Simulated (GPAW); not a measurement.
Two runs on CaS (Oldhamite).

The database entry behind the starting cell differs from later determinations by our own check (0.1 to 0.3 % short, probably kX units), so it need not match the best structure at ambient conditions.

```cif
data_structure
_symmetry_space_group_name_H-M 'P 1'
_symmetry_Int_Tables_number 1
_cell_length_a 4.0206
_cell_length_b 4.0206
_cell_length_c 4.0206
_cell_angle_alpha 60.000
_cell_angle_beta 60.000
_cell_angle_gamma 60.000
_cell_volume 45.96
loop_
_atom_site_label
_atom_site_type_symbol
_atom_site_fract_x
_atom_site_fract_y
_atom_site_fract_z
_atom_site_occupancy
Ca1 Ca 0.00000 0.00000 0.00000 1
S2 S 0.50000 0.50000 0.50000 1
```

The cell and positions come from the Crystallography Open Database and are kept as given unless a step says otherwise.

The first (GPAW, G0W0 on LDA, PAW, 6×6×6 mesh, 241 bands, screening to 175 eV, Godby-Needs plasmon pole) moved the gap on the mesh from 2.16 eV to 4.19 eV.

What gap does the second give (GPAW, G0W0 with rALDA vertex on LDA, PAW, 6×6×6 mesh, 112 bands, screening to 105 eV, Godby-Needs plasmon pole)?

4.13 eV, that is −0.06 eV from the first. 

These stock PAW sets were not made for GW.

In the G0W0 with rALDA vertex run levels were corrected at 2 k points alone, so a gap called «on the mesh» is the least over those, and an edge elsewhere would be missed.

Wall times in the study that this comes from, which may hold more runs than are used here (GPAW, LDA, CaS, 2 atoms, k-mesh 6×6×6, cutoff 450 eV), all on 4 MPI ranks of Intel Xeon Platinum 8259CL at 2.50GHz (Skylake/Cascade Lake), shared host:

| run | bands | screening cutoff | frequencies | wall time |
| --- | --- | --- | --- | --- |
| states at fixed density | 251 | – | – | 15 s |
| GW | 241 | 175 eV | plasmon pole | 37 min |
| GW | 112 | 105 eV | plasmon pole | 5 min |

Each time is that of one step. Some steps read the files of earlier runs, which need not all be listed here.

[Paths, hosts, dates, memory and timing lines, banners, echoed tables and standing remarks are left out of the program output.]

[Logs are printed without paths, hosts, clocks, repeated set-up lines and the standing remarks that a program may print on its own settings, such as how far it seeks lower states.]

[Runs of the session that timed out or met a known fault of the program may be left out.]

[Hosts, paths, dates, database ids (printed as entryN), source tags and the programs' standing remarks are cut or masked in the printed files.]
